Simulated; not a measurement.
# Lattice dynamics of CsI (Pm-3m), part 2 of 2

Wanted: vibrations and spectra of CsI (Pm-3m); the cell is already relaxed. After the zone centre comes a 4×4×4 q mesh on a 8×8×8 k mesh.

DFT PBEsol, scalar-relativistic, plane waves, PAW; PAW set soft_1.

So far. Step 2 (Linear response at the zone centre): Before it was imposed, the acoustic sum rule was missed by 1.7e-4 eV/Å² and the charge sum rule by 0.0012 e. Small misses are needed for a sound result but don't prove that mesh and cutoff are converged. The lowest optical mode is real, 58.4 cm⁻¹.

## (3) The dispersion

Stability and thermal properties need the whole zone. Linear response on a 4×4×4 q mesh gives force constants as far as a supercell of that size would, and the tensors from the zone-centre run are typed in so that the long-range dipole term is interpolated apart.

input.yaml reads:

```yaml
crystal:
  lattice:
    - [4.5070059733, 0.0, 0.0]
    - [0.0, 4.5070059733, 0.0]
    - [0.0, 0.0, 4.5070059733]
  atoms:
    - { symbol: Cs, position: [0.0, 0.0, 0.0] }
    - { symbol: I, position: [0.5, 0.5, 0.5] }
kpoints:
  mp_grid: { grid: [8, 8, 8] }
hamiltonian:
  xc: pbesol
  pseudopotentials: { kind: paw, paw: { folder: soft_1 }, xc_functional: pbe }
scf:
  occupations: { method: fixed }
output:
  eigenvalues: true
phonons:
  method: dfpt
  qmesh: [4, 4, 4]
  temperatures: { t_max: 1000, t_step: 50 }
  qpath:
    path:
      - [[0.0, 0.0, 0.0], [0.0, 0.5, 0.0], [0.5, 0.5, 0.0], [0.0, 0.0, 0.0], [0.5, 0.5, 0.5], [0.0, 0.5, 0.0]]
      - [[0.5, 0.5, 0.5], [0.5, 0.5, 0.0]]
    npoints: 10
  non_analytic_term:
    high_frequency_dielectric_tensor: [[3.4988, 0.0, 0.0], [0.0, 3.4988, 0.0], [0.0, 0.0, 3.4988]]
    born_effective_charges:
      - { species: Cs, tensor: [[1.323, 0.0, 0.0], [0.0, 1.323, 0.0], [0.0, 0.0, 1.323]] }
      - { species: I, tensor: [[-1.323, 0.0, 0.0], [0.0, -1.323, 0.0], [0.0, 0.0, -1.323]] }
    source: "zone-centre run at this cell"
```

On the command line:

```bash
$ dft run input.yaml --threads 4 --pin off --max-ram 10240MiB --backend cpu --events-out ev --progress --plain --runs-dir out
```

Numbers of over 12 decimals in the logs are rounded to 6 here.

Output:

```text
[...]
Crystal: 2 atoms, lattice volume = 91.551 Å³
Basis set: ecut = 420 eV, 1791 PW (Γ), exchange–correlation on 64×64×64 points (8 copies of the dense FFT grid, shifted against one another)
Bands: 17, of which v1, the nominal top of the filled ones, is band 13 counted from 1 (12 counted from 0)
Symmetry: 48 space group operations
k-points: 35 of 512
[...]
SCF iter   1: F=—  HF=-13022.597636 eV  |F-HF|=—  |Δ(HF+E_count)|=         —  Δρ=3.71e-2  dr2=3.10e0  ethr=3.10e-3  ⟨swp⟩=4.5  Hψ=2824  notcnv=0  defer=57
[...]
SCF iter  10: F=-13021.401100 eV  HF=-13021.401100 eV  |F-HF|=0.00e0  |Δ(HF+E_count)|=  2.18e-11  Δρ=2.74e-8  dr2=8.55e-13  ethr=1.00e-12  ⟨swp⟩=10.9  Hψ=3995  notcnv=0
SCF 1 converged in 10 iterations: F = -13021.401100 eV  dr2 = 8.55e-13
[...]
NSCF: frozen V_eff on 35 k-points
[...]
DFPT response loops at q = (0, 0, 0) (fractional): preconditioner auto → none (the input reference at scf.mixing.eps_inf says where Resta's filter doesn't serve); β = 0.50; Broyden in place of MSR1
[...]
SCF converged after 10 iterations
Free energy (F): -13021.401100 eV
[...]
Internal energy: -13021.401100 eV  (E = F + TS)
E sigma→0 (E₀):  -13021.401100 eV
Fermi energy:    4.284589 eV
[...]
--- Band table (eV; the first three rows and the last of 35) ---
  k-point 0: bands = [... 9 lower, -2.6874, 4.2055, 4.2055, 4.2055, 8.1298, 8.3179, 8.3179, 12.1379]
  k-point 1: bands = [... 9 lower, -2.6762, 3.8828, 4.1794, 4.1794, 8.4148, 8.4833, 8.7137, 12.0635]
  k-point 2: bands = [... 9 lower, -2.6490, 3.2686, 4.1151, 4.1151, 8.6965, 9.2670, 9.7062, 11.9981]
  k-point 34: bands = [... 9 lower, -2.9747, 2.8578, 2.8578, 2.8578, 11.4849, 11.4849, 11.4849, 12.2995]
--- Phonons (Γ-DFPT): 2 representative perturbations + reference (Σ response iterations 6) ---
  ASR residual: 5.369e-5 → 0.000e0 eV/Å²; symmetrization residual: 3.994e-5 eV/Å²
  ASR residual per site (eV/Å²): 4.97e-5 5.37e-5
  Γ frequencies (cm⁻¹): 0.00 0.00 0.00 58.36 58.36 58.36
--- Phonons (arbitrary-q DFPT): 10 irreducible q on the 4×4×4 mesh ---
  q = [0.0000, 0.0000, 0.0000] (star 1, of the zone-centre solve; hermiticity 9.82e-5, symmetrization 2.15e-10): -0.00 -0.00 0.00 58.36 58.36 58.36
  q = [0.0000, 0.0000, 0.2500] (star 6, 4 solved perturbations in 640 linear systems a pass and spin channel, the states on 200 of 512 k-point pairs; hermiticity 1.88e-6, symmetrization 1.25e-11): 22.16 22.16 39.78 53.94 53.94 82.63
[...]
q = [0.0000, 0.2500, -0.5000] (star 12, 6 solved perturbations on 200 of 512 k-point pairs; hermiticity 4.00e-5, symmetrization 1.02e-8): 37.01 42.19 42.48 47.63 63.77 65.54
[...]
sum rule: each row above includes the acoustic sum rule's correction from the zone centre's row sums; it moved no ω² by more than (0.34 cm⁻¹)²
  mesh force constants: q→R imaginary residual 1.89e-18; ASR residual 5.369e-5 → 0.000e0 eV/Å²; symmetrization residual 1.110e-15 eV/Å²
  interpolated dispersion: 63 rows × 6 modes
  density of states and harmonic sums: on the 16×16×16 q-mesh, interpolated from the force constants of a 4×4×4 supercell (with the dipole–dipole term of supplied tensors)
  largest difference from the sums on the solved wave vectors: F 1.60e-2 eV, S 2.00e-5 and C_V 3.98e-6 eV/K
  zero-point energy: 0.018471 eV/cell   skipped modes (ω ≤ 0): 3   left out of the sums: 1.22e-4 of the cell's modes: C_V's classical limit lies that fraction below 3 k_B per atom; for a crystal, a wire or a layer, F and S can be off by more, and a phonons.interpolated_qmesh denser along its periods is the remedy for the sampling
```

Run time: 3.5 min. Hardware: 4 threads of Arm Neoverse V1, shared host; peak memory 1.5 GiB.

This step gave:

| Quantity | Value |
| --- | --- |
| sum-rule residual before enforcement | 5.37e-5 eV/Å² |
| lowest frequency on the path | 0 cm⁻¹ |
| highest frequency on the path or at a solved wavevector | 86.9 cm⁻¹ |
| mean frequency | 49.7 cm⁻¹ |
| Debye temperature (second moment) | 95 K |
| logarithmic mean frequency | 47.7 cm⁻¹ |
| lowest mode on the q mesh (acoustic modes at Γ apart) | 22.16 cm⁻¹ |
| zero-point energy per atom | 9.24 meV |
| heat capacity at 300 K | 24.82 J/(mol atoms K) |
| vibrational entropy at 300 K | 61.82 J/(mol atoms K) |

Frequencies (cm⁻¹) solved at each irreducible wavevector; negative means imaginary. Frequencies by wavevector, by row:

| q in reciprocal lattice units | star | mode 1 | mode 2 | mode 3 | mode 4 | mode 5 | mode 6 |
| --- | --- | --- | --- | --- | --- | --- | --- |
| 0 0 0 | 1 | 0 | 0 | 0 | 58.4 | 58.4 | 58.4 |
| 0 0 0.25 | 6 | 22.2 | 22.2 | 39.8 | 53.9 | 53.9 | 82.6 |
| 0 0 -0.5 | 3 | 38.3 | 38.3 | 43.9 | 43.9 | 67.3 | 68.3 |
| 0 0.25 0.25 | 12 | 27.8 | 30.5 | 50 | 50 | 62.8 | 68.4 |
| 0 0.25 -0.5 | 12 | 37 | 42.2 | 42.5 | 47.6 | 63.8 | 65.5 |
| 0 -0.5 -0.5 | 3 | 35.7 | 40.3 | 40.7 | 40.7 | 66.8 | 66.8 |
| 0.25 0.25 0.25 | 8 | 36.6 | 36.6 | 51.9 | 59.3 | 59.3 | 59.4 |
| 0.25 0.25 -0.5 | 12 | 41.5 | 45.6 | 45.7 | 52.4 | 60.6 | 63.5 |
| 0.25 -0.5 -0.5 | 6 | 44.9 | 45.1 | 45.1 | 51.7 | 63.9 | 63.9 |
| -0.5 -0.5 -0.5 | 1 | 51.9 | 51.9 | 51.9 | 58.7 | 58.7 | 58.7 |

Interpolated from a 4×4×4 q mesh, with the LO-TO term (at Γ the limit along the path; where Γ stands inside the path, tables give the limit on arrival). The phonon branches at the labelled points (cm⁻¹):

```csv
point,branch 1,branch 2,branch 3,branch 4,branch 5,branch 6
Γ,0,0,0,58,58,87
halfway,22,22,40,54,54,83
X,38,38,44,44,67,68
halfway,37,42,42,48,64,66
M,36,40,41,41,67,67
halfway,28,30,50,50,63,68
Γ,0,0,0,58,58,87
halfway,37,37,52,59,59,59
R,52,52,52,59,59,59
halfway,41,46,46,52,61,64
X,38,38,44,44,67,68
jump to R,52,52,52,59,59,59
halfway,45,45,45,52,64,64
M,36,40,41,41,67,67
```

The phonon branches as a text plot (rows in cm⁻¹):

```
     85 |***                    ****
     81 |   **                 *    *
     78 |     *
     74 |                     *      **
     71 |      *
     67 |       ***********  *         *              ****    ***
     63 |      *   ***   ******                   *****     **
     60 |*                     ***********************    **
     56 | **               **  **                ***       *
     53 |   ***           *   *         *    *****  *     * **
     49 |     *    *         *           ** **  **** **    **
     45 |    * **** **   ****          *   *      ********  ***
     42 |         ********    *          **        ****       ***
     38 |   *  *******   **          ** *             ****     *
     34 |             *******  *                                *
     31 |     *            ***         *
     27 |    *               **     *
     24 |  **                 * *    **
     20 |                      *
     16 | *                         *
     13 |  *                    ** *
      9 |**                        *
      5 |*                       *
      2 |                         *
         Γ      X      M          Γ            R        X|R     M
```

Tetrahedra on a 16×16×16 mesh, mean over bins of 1 cm-1. Interpolated from a 4×4×4 q mesh. Table of phonon density of states by wavenumber; read off at these points:

| wavenumber (cm⁻¹) | phonon density of states (1/cm⁻¹/cell) |
| --- | --- |
| 0.5 | 1.0e-5 |
| 2.5 | 1.1e-4 |
| 5.5 | 5.7e-4 |
| 7.5 | 0.00163 |
| 9.5 | 0.00268 |
| 12.5 | 0.00529 |
| 14.5 | 0.00745 |
| 16.5 | 0.00985 |
| 19.5 | 0.0149 |
| 21.5 | 0.0190 |
| 23.5 | 0.0242 |
| 26.5 | 0.0338 |
| 28.5 | 0.0422 |
| 30.5 | 0.0528 |
| 33.5 | 0.0776 |
| 35.5 | 0.114 |
| 36.5 | 0.157 |
| 37.5 | 0.148 |
| 40.5 | 0.149 |
| 42.5 | 0.152 |
| 44.5 | 0.170 |
| 46.5 | 0.196 |
| 47.5 | 0.200 |
| 49.5 | 0.167 |
| 51.5 | 0.138 |
| 53.5 | 0.137 |
| 56.5 | 0.103 |
| 58.5 | 0.123 |
| 60.5 | 0.195 |
| 63.5 | 0.171 |
| 65.5 | 0.221 |
| 67.5 | 0.0462 |
| 70.5 | 0.0289 |
| 72.5 | 0.0236 |
| 74.5 | 0.0199 |
| 77.5 | 0.0157 |
| 79.5 | 0.0133 |
| 81.5 | 0.0107 |
| 84.5 | 0.00683 |
| 86.5 | 7.7e-4 |

Phonopy on the run's constants, 13x13x13 mesh, Gaussian sigma 2.0 cm-1. Interpolated from a 4×4×4 q mesh. Table of partial phonon density of states by wavenumber; read off at these points; values in 1/cm⁻¹/cell:

```
wavenumber (cm⁻¹)       Cs        I
            -5.00   2.9e-6   2.9e-6
            -2.50   7.0e-5   6.0e-5
             0.00   1.4e-4   1.3e-4
             2.50   1.1e-4   1.0e-4
             5.00   3.8e-4   3.6e-4
             7.50  0.00101   9.4e-4
            10.00  0.00177  0.00165
            12.50  0.00288  0.00266
            15.00  0.00470  0.00424
            17.50  0.00641   0.0057
            20.00  0.00868  0.00742
            22.50   0.0121  0.00997
            25.00   0.0157   0.0124
            27.50   0.0236   0.0174
            30.00   0.0310   0.0207
            32.50   0.0468   0.0253
            35.00   0.0746   0.0299
            37.50   0.0990   0.0341
            38.70    0.102   0.0384
            40.00    0.101   0.0464
            42.50   0.0915   0.0694
            45.00   0.0847   0.0887
            46.90   0.0850   0.0955
            47.50   0.0844   0.0949
            50.00   0.0741   0.0838
            52.50   0.0632   0.0729
            55.00   0.0533   0.0702
            57.50   0.0498   0.0799
            60.00   0.0562   0.0954
            62.50   0.0655    0.107
            65.00   0.0571   0.0968
            67.50   0.0319   0.0532
            70.00   0.0161   0.0220
            72.50   0.0110   0.0128
            75.00  0.00945   0.0105
            77.50  0.00753  0.00811
            80.00  0.00616  0.00652
            82.50  0.00471  0.00495
            85.00  0.00277  0.00290
            87.50   8.7e-4   9.1e-4
            90.00   1.2e-4   1.2e-4
            92.50   5.7e-6   5.7e-6
```

Second derivatives of the energy by pair, one row for each kind of neighbour of each atom listed. Each entry sums the pair over the periodic images of the supercell that the q mesh stands for, and in a polar crystal it holds the long-range dipole part too. Force constants by pair, by row:

| atom | neighbour | distance (Å) | third of the trace (eV/Å²) | along the pair's line (eV/Å²) |
| --- | --- | --- | --- | --- |
| Cs1 | itself | 0 | 1.175 | – |
| Cs1 | I | 3.903 | -0.1337 | -0.2607 |
| Cs1 | Cs | 4.507 | -0.0098 | -0.2099 |
| Cs1 | Cs | 6.374 | -9.00e-4 | -0.0532 |
| Cs1 | I | 7.474 | 0.0036 | 0.0379 |
| I2 | itself | 0 | 1.331 | – |
| I2 | Cs | 3.903 | -0.1337 | -0.2607 |
| I2 | I | 4.507 | -0.035 | -0.2154 |
| I2 | I | 6.374 | -5.00e-4 | -0.044 |
| I2 | Cs | 7.474 | 0.0036 | 0.0379 |

Harmonic thermodynamic functions per atom, from the density of states. Interpolated from a 4×4×4 q mesh. Thermodynamic functions, by row:

```csv
T (K),F_vib (meV/atom),S (J/mol-atom/K),C_V (J/mol-atom/K)
0,9.24,0,0
50,5.23,19.2,20.95
100,-9.17,34.91,23.84
200,-55.05,51.78,24.66
300,-114.3,61.82,24.82
400,-182.2,68.97,24.87
500,-256.7,74.52,24.89
600,-336.3,79.06,24.91
700,-420.3,82.9,24.92
800,-508,86.22,24.92
900,-598.9,89.16,24.93
1000,-692.7,91.79,24.93
```

Harmonic mean-square displacement, third of the trace. Interpolated from a 4×4×4 q mesh. Mean square displacements, by row:

```csv
T (K),Cs1 U_eq (Å²),I2 U_eq (Å²)
0,0.00295,0.0028
100,0.01131,0.00997
300,0.03313,0.02907
600,0.0661,0.05797
```

Symmetry leaves 10 wavevectors to solve. The lowest mode among them, the acoustic zeros apart, lies at q = (0, 0, 0.25) and is real, 22.2 cm⁻¹.

## (4) Results

| Item | Value |
| --- | --- |
| space group (within 0.01 Å) | Pm-3m |
| volume per atom | 45.8 Å³ |
| gap on the k-mesh | 3.85 eV |
| highest optical mode at the zone centre (no LO-TO term) | 58.4 cm⁻¹ |
| top of the zone-centre spectrum with the field | 86.9 cm⁻¹ |
| lowest optical zone-centre mode | 58.4 cm⁻¹ |
| mean high-frequency dielectric constant | 3.50 |
| mean static dielectric constant | 7.75 |
| largest Born charge (third of the trace) | 1.32 e |
| lowest mode on the q mesh (acoustic modes at Γ apart) | 22.2 cm⁻¹ |
| highest frequency on the path or at a solved wavevector | 86.9 cm⁻¹ |
| zero-point energy per atom | 9.24 meV |
| heat capacity at 300 K | 24.8 J/(mol atoms K) |
| vibrational entropy at 300 K | 61.8 J/(mol atoms K) |
| Debye temperature (second moment) | 95 K |
| imaginary modes on the 4×4×4 q mesh | none |

**Reading.** The structure is a minimum as far as tested: no mode is imaginary at the 10 irreducible wavevectors of the 4×4×4 mesh, and the softest away from the acoustic zeros lies at 22 cm⁻¹. Without the field, the optical modes at Γ form one degenerate level at 58 cm⁻¹. With the macroscopic field of the longitudinal modes the top of the zone-centre spectrum lies at 87 cm⁻¹, against 58 cm⁻¹ without it. Lattice motion raises the mean dielectric constant from 3.499 to 7.754. The strongest infrared line is at 58 cm⁻¹. No mode is Raman active to first order. Spin-orbit coupling is left out, which can matter for the heavy elements here. The PAW files were made for PBE and serve the other functionals too. These are harmonic frequencies at zero temperature: anharmonic shifts, linewidths and thermal expansion are left out.

[Logs are printed without paths, hosts, clocks, repeated set-up lines and the standing remarks that a program may print on its own settings, such as how far it seeks lower states.]

[Hosts, paths, dates, database ids (printed as entryN), source tags and the programs' standing remarks are cut or masked in the printed files.]
